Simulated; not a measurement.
## The complex V_S-Na_Cd in CdS (P6_3mc) at charge +1

Aim: the structure, spin and electronic states of V_S-Na_Cd in CdS (P6_3mc) with charge +1. The model is a cell of 72 host atoms with 1 site emptied and Na put on another atom's site.

Program: an electronic-structure code. Level of theory: plane-wave PAW DFT, r2SCAN; relaxation and single points of a defect supercell at fixed charge in a uniform background. Results are calculated unless marked as measured.

**1. The structure**

The cell holds 71 atoms: 35 Cd, 35 S and 1 Na. Cell: a = 12.492 Å, b = 12.492 Å, c = 13.535 Å, α = 90.0°, β = 90.0°, γ = 120.0°. It derives from CdS (space group P6_3mc). Nearest the centre at fractional (0.500, 0.333, 0.469): Na30 at 1.27 Å, S32 at 3.20 Å, Cd33 at 3.20 Å, S3 at 3.21 Å, Cd61 at 3.21 Å, Cd37 at 3.21 Å, S27 at 3.21 Å, Cd36 at 3.99 Å. The cell carries charge +1.

The host's dielectric constants go in as inputs: (6.29, 6.29, 6.38) for the electrons alone, (9.82, 9.82, 10.49) with the ions, computed on the host (DFPT, PBEsol, on the r2SCAN cell), and a cell off the functional's own equilibrium shifts the ionic part.

The cell's shortest repeat is 12.5 Å.

The run is spin-polarised, with the moment locked to 2 μB.

**2. Relaxing the atoms, r2SCAN**

Each atom starts 0.05 Å or so off its site in a random direction: a symmetric start keeps its symmetry, and would miss off-centre moves and Jahn–Teller distortions. Forces are taken at one point at (¼, ¼, ¼). The cell holds 1 electron fewer than the neutral one, with a uniform background that keeps it neutral on the whole. The moment is locked at 2 μB to get this spin state; other moments, where tried, are runs of their own.

qp1_M2.relax/input.yaml reads:

```yaml
crystal:
  lattice:
    - [12.49167814, -9.0e-08, 0.0]
    - [-6.245839, 10.81811065, 0.0]
    - [0.0, 0.0, 13.53501593]
  atoms:
    - { symbol: Cd, position: [0.22222222, 0.11111111, 0.25005261] }
    - { symbol: Cd, position: [0.11111111, 0.22222222, 5.261e-05] }
    - { symbol: S, position: [0.22222222, 0.11111111, 0.43844739] }
    - { symbol: S, position: [0.11111111, 0.22222222, 0.18844739] }
    - { symbol: Cd, position: [0.22222222, 0.11111111, 0.75005261] }
    - { symbol: Cd, position: [0.11111111, 0.22222222, 0.50005261] }
    - { symbol: S, position: [0.22222222, 0.11111111, 0.93844739] }
    - { symbol: S, position: [0.11111111, 0.22222222, 0.68844739] }
    - { symbol: Cd, position: [0.22222222, 0.44444444, 0.25005261] }
    - { symbol: Cd, position: [0.11111111, 0.55555556, 5.261e-05] }
    - { symbol: S, position: [0.22222222, 0.44444444, 0.43844739] }
    - { symbol: S, position: [0.11111111, 0.55555556, 0.18844739] }
    - { symbol: Cd, position: [0.22222222, 0.44444444, 0.75005261] }
    - { symbol: Cd, position: [0.11111111, 0.55555556, 0.50005261] }
    - { symbol: S, position: [0.22222222, 0.44444444, 0.93844739] }
    - { symbol: S, position: [0.11111111, 0.55555556, 0.68844739] }
    - { symbol: Cd, position: [0.22222222, 0.77777778, 0.25005261] }
    - { symbol: Cd, position: [0.11111111, 0.88888889, 5.261e-05] }
    - { symbol: S, position: [0.22222222, 0.77777778, 0.43844739] }
    - { symbol: S, position: [0.11111111, 0.88888889, 0.18844739] }
    - { symbol: Cd, position: [0.22222222, 0.77777778, 0.75005261] }
    - { symbol: Cd, position: [0.11111111, 0.88888889, 0.50005261] }
    - { symbol: S, position: [0.22222222, 0.77777778, 0.93844739] }
    - { symbol: S, position: [0.11111111, 0.88888889, 0.68844739] }
    - { symbol: Cd, position: [0.55555556, 0.11111111, 0.25005261] }
    - { symbol: Cd, position: [0.44444444, 0.22222222, 5.261e-05] }
    - { symbol: S, position: [0.55555556, 0.11111111, 0.43844739] }
    - { symbol: S, position: [0.44444444, 0.22222222, 0.18844739] }
    - { symbol: Cd, position: [0.55555556, 0.11111111, 0.75005261] }
    - { symbol: Na, position: [0.44444444, 0.22222222, 0.50005261] }
    - { symbol: S, position: [0.55555556, 0.11111111, 0.93844739] }
    - { symbol: S, position: [0.44444444, 0.22222222, 0.68844739] }
    - { symbol: Cd, position: [0.55555556, 0.44444444, 0.25005261] }
    - { symbol: Cd, position: [0.44444444, 0.55555556, 5.261e-05] }
    - { symbol: S, position: [0.44444444, 0.55555556, 0.18844739] }
    - { symbol: Cd, position: [0.55555556, 0.44444444, 0.75005261] }
    - { symbol: Cd, position: [0.44444444, 0.55555556, 0.50005261] }
    - { symbol: S, position: [0.55555556, 0.44444444, 0.93844739] }
    - { symbol: S, position: [0.44444444, 0.55555556, 0.68844739] }
    - { symbol: Cd, position: [0.55555556, 0.77777778, 0.25005261] }
    - { symbol: Cd, position: [0.44444444, 0.88888889, 5.261e-05] }
    - { symbol: S, position: [0.55555556, 0.77777778, 0.43844739] }
    - { symbol: S, position: [0.44444444, 0.88888889, 0.18844739] }
    - { symbol: Cd, position: [0.55555556, 0.77777778, 0.75005261] }
    - { symbol: Cd, position: [0.44444444, 0.88888889, 0.50005261] }
    - { symbol: S, position: [0.55555556, 0.77777778, 0.93844739] }
    - { symbol: S, position: [0.44444444, 0.88888889, 0.68844739] }
    - { symbol: Cd, position: [0.88888889, 0.11111111, 0.25005261] }
    - { symbol: Cd, position: [0.77777778, 0.22222222, 5.261e-05] }
    - { symbol: S, position: [0.88888889, 0.11111111, 0.43844739] }
    - { symbol: S, position: [0.77777778, 0.22222222, 0.18844739] }
    - { symbol: Cd, position: [0.88888889, 0.11111111, 0.75005261] }
    - { symbol: Cd, position: [0.77777778, 0.22222222, 0.50005261] }
    - { symbol: S, position: [0.88888889, 0.11111111, 0.93844739] }
    - { symbol: S, position: [0.77777778, 0.22222222, 0.68844739] }
    - { symbol: Cd, position: [0.88888889, 0.44444444, 0.25005261] }
    - { symbol: Cd, position: [0.77777778, 0.55555556, 5.261e-05] }
    - { symbol: S, position: [0.88888889, 0.44444444, 0.43844739] }
    - { symbol: S, position: [0.77777778, 0.55555556, 0.18844739] }
    - { symbol: Cd, position: [0.88888889, 0.44444444, 0.75005261] }
    - { symbol: Cd, position: [0.77777778, 0.55555556, 0.50005261] }
    - { symbol: S, position: [0.88888889, 0.44444444, 0.93844739] }
    - { symbol: S, position: [0.77777778, 0.55555556, 0.68844739] }
    - { symbol: Cd, position: [0.88888889, 0.77777778, 0.25005261] }
    - { symbol: Cd, position: [0.77777778, 0.88888889, 5.261e-05] }
    - { symbol: S, position: [0.88888889, 0.77777778, 0.43844739] }
    - { symbol: S, position: [0.77777778, 0.88888889, 0.18844739] }
    - { symbol: Cd, position: [0.88888889, 0.77777778, 0.75005261] }
    - { symbol: Cd, position: [0.77777778, 0.88888889, 0.50005261] }
    - { symbol: S, position: [0.88888889, 0.77777778, 0.93844739] }
    - { symbol: S, position: [0.77777778, 0.88888889, 0.68844739] }
  host:
    repeats: [3, 3, 2]
    atoms:
      - { symbol: Cd, position: [0.66666667, 0.33333333, 0.50010522] }
      - { symbol: Cd, position: [0.33333333, 0.66666667, 0.00010522] }
      - { symbol: S, position: [0.66666667, 0.33333333, 0.87689478] }
      - { symbol: S, position: [0.33333333, 0.66666667, 0.37689478] }
total_charge: 1
basis:
  ecutwfc: 500
  xc_grid: 2
hamiltonian:
  xc: r2scan
  pseudopotentials: { kind: paw, paw: { folder: soft_1 } }
kpoints:
  mp_grid: { grid: [1, 1, 1], shift: [0.25, 0.25, 0.25] }
magnetization:
  spin_polarized: true
  initial_magnetization: 2
  spin_locking: { lock_magnetization: hard }
scf:
  occupations: { method: fixed }
  max_iter: 100
output:
  forces: true
  charged_corrections:
    epsilon: [6.29, 6.29, 6.38]
    static_epsilon: [9.82, 9.82, 10.49]
    defect_position: [0.5, 0.333333, 0.46925]
relax:
  f_tol: 0.02
  max_steps: 80
  random_displacement: { amplitude: 0.05, seed: 6457 }
checkpoint:
  write: "../qp1_M2.relax.run"
  compress: false
  write_wavefunctions: true
  write_every: 100000
```

Launch:

```bash
$ dft run input.yaml --threads 32 --pin off --max-ram 56524MiB --backend cuda --events-out ev --progress --plain --runs-dir out --max-vram 78GiB
```

What it wrote:

```text
Warning: This run holds its total moment fixed (magnetization.spin_locking.lock_magnetization: hard) and mixes its density by anderson or broyden (scf.mixing.algorithm, typed or taken by auto). Slabs  [...]
Engine: dft, aarch64-unknown-linux-gnu
[...]
Pseudopotential: Cd, paw, valence charge 20, recommended cutoff 500 eV (meta_gga), soft_1/Cd.paw
Pseudopotential: S, paw, valence charge 6, recommended cutoff 500 eV (meta_gga), soft_1/S.paw
Pseudopotential: Na, paw, valence charge 9, recommended cutoff 500 eV (meta_gga), soft_1/Na.paw
Functional definition: r2SCAN
[...]
Crystal: 71 atoms, lattice volume = 1829.073 Å³
Basis set: ecut = 500 eV, 46549 PW (Γ), exchange–correlation on 192×192×200 points (8 copies of the dense FFT grid, shifted against one another)
Bands: 552, of which v1, the nominal top of the filled ones, is band 459 counted from 1 (458 counted from 0)
[...]
SCF iter   1: F=—  HF=-322643.270886 eV  |F-HF|=—  |Δ(HF+E_count)|=         —  Δρ=1.77e-2 (↑1.64e-2 ↓1.77e-2)  dr2=1.95e1  dr2_τ=1.22e-1  dr2_m=4.38e-2  M=2.000 μB ∫|m|=2.061 μB  β_m=1.20  ethr=2.13e- [...]
[...]
spin=Collinear: Resta preconditioning applied to the charge; magnetization (m = ρ↑ − ρ↓) channel mixes plain (no charge-response kernel on spin).
SCF iter   2: F=—  HF=-322641.718968 eV  |F-HF|=—  |Δ(HF+E_count)|=    1.55e0  Δρ=1.12e-2 (↑1.12e-2 ↓1.11e-2)  dr2=8.58e0  dr2_τ=1.28e-1  dr2_m=1.51e-3  M=2.000 μB ∫|m|=2.236 μB  β_m=1.20  ethr=2.12e- [...]
[...]
SCF 1 converged in 15 iterations: F = -322641.893629 eV  dr2 = 1.49e-6
[...]
SCF 2 converged in 9 iterations: F = -322642.661608 eV  dr2 = 3.60e-5
[...]
SCF 10 converged in 14 iterations: F = -322642.784652 eV  dr2 = 5.72e-8
[...]
SCF 11 converged in 15 iterations: F = -322642.796574 eV  dr2 = 1.36e-8
[...]
SCF 12 converged in 2 iterations: F = -322642.796574 eV  dr2 = 8.67e-9
[...]
```

It took 31 s on 1 × NVIDIA GB200 with 32 threads of Arm Neoverse V2, shared host; peak memory 4.5 GiB.

Step by step:

| step | energy less that of the first step (eV) | largest force component (eV/Å) |
| --- | --- | --- |
| 1 | 0.0000 | 1.1621 |
| 2 | -0.7680 | 0.2470 |
| 3 | -0.8525 | 0.0935 |
| 4 | -0.8783 | 0.0495 |
| 5 | -0.8796 | 0.0965 |
| 6 | -0.8855 | 0.0457 |
| 7 | -0.8881 | 0.0321 |
| 8 | -0.8956 | 0.0840 |
| 9 | -0.8995 | 0.0445 |
| 10 | -0.8910 | 0.0964 |
| 11 | -0.9029 | 0.0136 |

Relaxation step 10 was tried and not accepted.

The atoms that moved most (Å, from the sites as typed, ahead of the random displacement, the mean shift of all atoms taken out):

| atom | dx | dy | dz | length |
| --- | --- | --- | --- | --- |
| Cd37 | -0.316 | 0.214 | 0.160 | 0.414 |
| Na30 | -0.013 | 0.300 | -0.152 | 0.336 |
| Cd61 | -0.204 | -0.092 | -0.135 | 0.261 |
| Cd33 | 0.109 | 0.034 | -0.194 | 0.225 |
| Cd36 | 0.056 | -0.076 | 0.079 | 0.124 |
| S59 | 0.100 | 0.043 | 0.003 | 0.109 |
| S63 | -0.041 | -0.037 | -0.084 | 0.101 |
| S28 | 0.014 | -0.007 | 0.081 | 0.082 |

The largest force component ends at 0.0136 eV/Å, within the tolerance of 0.02 eV/Å. The energy fell by 0.90 eV, counted from the randomly displaced start.

The atoms nearest to the centre after the run:

| atom | distance (Å) |
| --- | --- |
| Na30 | 0.934 |
| Cd61 | 2.996 |
| S32 | 3.181 |
| S27 | 3.225 |
| S3 | 3.256 |
| Cd33 | 3.397 |
| Cd37 | 3.603 |
| S28 | 3.908 |

**3. Single point on the relaxed structure**

Defect states can disperse in a cell of this size, so the energy is taken again at a 2×2×2 shifted mesh, on the relaxed structure. This run also reports how far each state near the gap is spread, and the spin density at the nuclei.

The sampling is now a 2×2×2 shifted mesh.

qp1_M2.point/input.yaml reads:

```yaml
crystal:
  checkpoint: "../qp1_M2.relax.run"
  host: checkpoint
total_charge: 1
basis:
  ecutwfc: 500
  xc_grid: 2
hamiltonian:
  xc: r2scan
  pseudopotentials: { kind: paw, paw: { folder: soft_1 } }
kpoints:
  mp_grid: { grid: [2, 2, 2], shift: [0.5, 0.5, 0.5] }
magnetization:
  spin_polarized: true
  initial_magnetization: 2
  spin_locking: { lock_magnetization: hard }
scf:
  occupations: { method: fermi_dirac, width: 0.01 }
  max_iter: 100
output:
  forces: true
  eigenvalues: true
  charged_corrections:
    epsilon: [6.29, 6.29, 6.38]
    static_epsilon: [9.82, 9.82, 10.49]
    defect_position: [0.5, 0.333333, 0.46925]
  eigenstates: { localisation: true }
  populations: true
  efg: {}
checkpoint:
  read: "../qp1_M2.relax.run"
  write: "../qp1_M2.point.run"
  compress: false
  write_wavefunctions: false
  write_every: 100000
```

What it wrote:

```text
[...]
crystal.checkpoint: the structure is that of <dir>, a `relax` run, at its step 11: its result, under r2scan at a charge of 1 e; 71 atoms read, 0 with a starting moment; crystal.structure_sha256 for th [...]
Cd: output.efg is read without spin–orbit coupling, which moves field gradients at and beside such atoms by some per cent and up to a factor of two; PAW files take it under magnetization.noncollinear  [...]
[...]
Crystal: 71 atoms, lattice volume = 1829.073 Å³
Basis set: ecut = 500 eV, 46549 PW (Γ), exchange–correlation on 192×192×200 points (8 copies of the dense FFT grid, shifted against one another)
Bands: 552, of which v1, the nominal top of the filled ones, is band 459 counted from 1 (458 counted from 0)
[...]
k-points: 4 of 8 (time reversal used)
[...]
SCF 1 converged in 12 iterations: F = -322642.154295 eV  dr2 = 5.00e-8
[...]
SCF converged after 12 iterations
[...]
--- Löwdin populations: 71 sites ---
[...]
spilling = 0.007085 (of n_electrons = 918.000000)
[...]
```

Wall time 19 s (1 × NVIDIA GB200 with 32 threads); peak memory 5.8 GiB.

Under r2SCAN at a 2×2×2 shifted mesh the largest force component on this structure is 0.07 eV/Å.

States next to the filling edge at the first k-point, on the run's own zero (eigenstates.tsv). The participation number counts the atoms that a state is spread over, of 71; bands count from 0.

| spin | band | energy (eV) | occupation | participation | largest share on | share |
| --- | --- | --- | --- | --- | --- | --- |
| down | 453 | 5.648 | 1.00 | 41.8 | S3 | 0.04 |
| down | 454 | 5.676 | 1.00 | 46.7 | S3 | 0.04 |
| down | 455 | 5.688 | 1.00 | 36.9 | S32 | 0.07 |
| down | 456 | 5.743 | 1.00 | 31.6 | S3 | 0.11 |
| down | 457 | 5.852 | 1.00 | 40.7 | S3 | 0.05 |
| down | 458 | 5.914 | 0.75 | 23.7 | S27 | 0.11 |
| down | 459 | 7.939 | 0.00 | 8.6 | Cd61 | 0.27 |
| down | 460 | 8.810 | 0.00 | 54.0 | Cd33 | 0.06 |
| down | 461 | 9.162 | 0.00 | 22.3 | Cd37 | 0.17 |
| down | 462 | 9.358 | 0.00 | 34.4 | Cd33 | 0.12 |
| down | 463 | 9.562 | 0.00 | 35.7 | Cd33 | 0.09 |
| up | 454 | 5.639 | 1.00 | 47.2 | S27 | 0.05 |
| up | 455 | 5.648 | 1.00 | 38.4 | S32 | 0.07 |
| up | 456 | 5.699 | 1.00 | 35.0 | S3 | 0.09 |
| up | 457 | 5.816 | 1.00 | 41.5 | S3 | 0.05 |
| up | 458 | 5.859 | 1.00 | 32.2 | S27 | 0.08 |
| up | 459 | 7.074 | 1.00 | 6.9 | Cd61 | 0.33 |
| up | 460 | 8.713 | 0.00 | 44.9 | Cd33 | 0.09 |
| up | 461 | 9.082 | 0.00 | 15.8 | Cd37 | 0.21 |
| up | 462 | 9.222 | 0.00 | 19.3 | Cd33 | 0.18 |
| up | 463 | 9.475 | 0.00 | 55.5 | Cd33 | 0.04 |
| up | 464 | 9.635 | 0.00 | 45.7 | Cd37 | 0.09 |

The largest moments in the atoms' spheres: Cd61 0.07, S27 0.05, S3 0.05, S66 0.05, S58 0.05, S63 0.04 μB.

Contact couplings A = (2/3) μ0 ge μB gN μN ρs / (2S h), for each element's most abundant magnetic isotope:

| atom | isotope | distance from the centre (Å) | contact spin density (e/Å³) | A (MHz) |
| --- | --- | --- | --- | --- |
| Cd61 | 111Cd | 3.00 | 17.4 | -1229.5 |
| Cd33 | 111Cd | 3.40 | 1.96 | -138.0 |
| Cd14 | 111Cd | 6.64 | 0.476 | -33.6 |
| Cd37 | 111Cd | 3.60 | 0.452 | -31.9 |
| Cd53 | 111Cd | 4.34 | -0.441 | 31.1 |
| Cd6 | 111Cd | 4.37 | -0.370 | 26.1 |
| Cd25 | 111Cd | 4.38 | -0.319 | 22.5 |
| Cd1 | 111Cd | 4.35 | -0.304 | 21.4 |
| Cd29 | 111Cd | 4.92 | -0.298 | 21.0 |
| Cd69 | 111Cd | 6.05 | -0.290 | 20.5 |

From the caveats of place-levels on the r2SCAN run of this state at a 2×2×2 shifted mesh, each cut to its opening words:

- charge +1 (2 μB): it parts from the run at its places by a charge that spreads by about 4.5 Å along one vector (1.9 Å or more is wide), by its potential at epsilon [6.29, 6.29, [...]
- charge +1 (2 μB): its displacements don't fall off away from the defect: farther atoms stand 0.026 Å off the host's places
- charge +1 (2 μB): its moments are held at its close (magnetization.spin_locking), by a field of 0.575 eV a Bohr magneton, and its energy and levels are of the state that this [...]
- charge +1 (2 μB): flagged: stability check not made

**4. What came out**

* charge: +1
* total moment: 2.00 μB, locked in the input
* energy over the lowest state of this charge, uncorrected: 2.03 eV
* energy gained in the first finished relaxation of this state as set up: 0.90 eV, from the randomly displaced start
* largest displacement from the ideal sites: 0.41 Å
* atoms nearest to the centre: Na 0.93, Cd 3.00, S 3.18, S 3.22, S 3.26, Cd 3.40 Å
* states at the filling edge: filled in part

**Reading.** At charge +1 the cell relaxes by 0.90 eV from its start (a figure that depends in part on that start) in its first finished relaxation; after the last one (r2SCAN) atoms stand up to 0.41 Å from the ideal sites. place-levels (r2SCAN) holds charge +1 at 0 μB (lowest) and 2 μB (1.88 eV over the lowest), and puts (+2/+1) at 0.00 eV (with band filling) and (+1/0) at 1.69 eV (no change of the lowest state) above the valence top, with a gap of 1.63 eV. Another run of this charge, with another spin or start, lies 2.03 eV lower under r2SCAN at a 2×2×2 shifted mesh, so this is not the ground state. The energy fell by 0.903 eV from the randomly displaced start; against the sites as typed, Cd37 ends farthest off, by 0.41 Å, once the mean shift is taken out. Under r2SCAN at a 2×2×2 shifted mesh, some levels at the filling edge are filled in part, under a smearing of 0.01 eV. Under r2SCAN the spin or a carrier reads as spread out; as far as it is, those hyperfine couplings shrink as the cell grows and aren't those of a centre alone. What this leaves open: r2SCAN makes the gap too small and tends to spread out bound carriers; spin–orbit coupling, which can matter with heavy atoms, is left out.

[Logs are printed without paths, hosts, clocks, repeated set-up lines and the standing remarks that a program may print on its own settings, such as how far it seeks lower states.]

[Hosts, paths, dates, database ids (printed as entryN), source tags and the programs' standing remarks are cut or masked in the printed files.]

[A defect's name tells the site on which it was built; relaxed atoms can leave that site.]

[For some hosts the program warned that the k-mesh of the response run may be too coarse for force constants and the static dielectric constant; such warnings are not shown here.]
